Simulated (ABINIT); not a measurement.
BN (P6_3mc), treated twice.

The database entry behind the starting cell has ideal inner coordinates that were not refined, so it need not match the best structure at ambient conditions.

It takes space group P6_3mc (No. 186, hexagonal). The conventional cell has a = 2.536 Å, b = 2.536 Å, c = 4.199 Å, α = 90.00°, β = 90.00°, γ = 120.00°. B has 4 N at 1.56 to 1.57 Å nearest. Nearest to N lie 4 B at 1.56 to 1.57 Å. Farther neighbours and most contacts between anions are not listed.

```xyz
4
Lattice="2.5360 0.0000 0.0000 -1.2680 2.1962 0.0000 0.0000 0.0000 4.1990" Properties=species:S:1:pos:R:3 pbc="T T T"
B     1.2680    0.7321    0.0000
B     0.0000    1.4642    2.0995
N     1.2680    0.7321    1.5746
N     0.0000    1.4642    3.6741
```

The cell and positions come from the Crystallography Open Database and are kept as given unless a step says otherwise. This is not the form that BN usually takes at ambient conditions.

The first (ABINIT, G0W0 on PBEsol, norm-conserving files, 3×3×2 mesh, 23 bands, screening to 106.1 eV, Godby-Needs plasmon pole) moved the gap on the mesh from 5.04 eV to 6.61 eV.

**Question.** What gap does the second give (ABINIT, evGW0 on PBEsol, norm-conserving files, 3×3×2 mesh, 23 bands, screening to 106.1 eV, Godby-Needs plasmon pole, carried to self-consistency)?

6.80 eV, that is +0.19 eV from the first. Updating the levels in G widens the gap a little.

The 3×3×2 mesh is coarse for this cell, which bears on the long-range parts of exchange and screening.

Measured cost of this study's runs, whether or not they are used above (ABINIT, PBEsol, BN, 4 atoms, cutoff 36 Ha), all on 4 MPI ranks of Arm Neoverse V2, shared host:

| run | k-mesh | bands | screening cutoff | frequencies | runs | wall time |
| --- | --- | --- | --- | --- | --- | --- |
| SCF | 9×9×6 | – | – | – | 1 | 8 s |
| states at fixed density | 3×3×2 | 27 | – | – | 1 | 2.5 s |
| screening | 3×3×2 | 23 | 3.9 Ha | plasmon pole | 1 | 1.8 s |
| G0W0 self-energy | 3×3×2 | 23 | 3.9 Ha | plasmon pole | 1 | 1.8 s |
| evGW0 self-energy, one cycle | 3×3×2 | 23 | 3.9 Ha | plasmon pole | 3 | 3.5 s each |

Each time is that of one step. Some steps read the files of earlier runs, which need not all be listed here.

[Paths, hosts, dates, memory and timing lines, banners, echoed tables and standing remarks are left out of the program output.]

[Logs are printed without paths, hosts, clocks, repeated set-up lines and the standing remarks that a program may print on its own settings, such as how far it seeks lower states.]

[Runs of the session that timed out or met a known fault of the program may be left out.]

[Hosts, paths, dates, database ids (printed as entryN), source tags and the programs' standing remarks are cut or masked in the printed files.]

[G0W0 gaps are taken among the corrected bands and points alone; a level outside them can change the order at an edge.]

[Where the unnamed code stands beside ABINIT at settings called matched, ABINIT's density can come from a denser mesh and the files from another edition; pairs whose starting gaps differed by over 0.03 eV were left out, so agreement reads better than it is.]
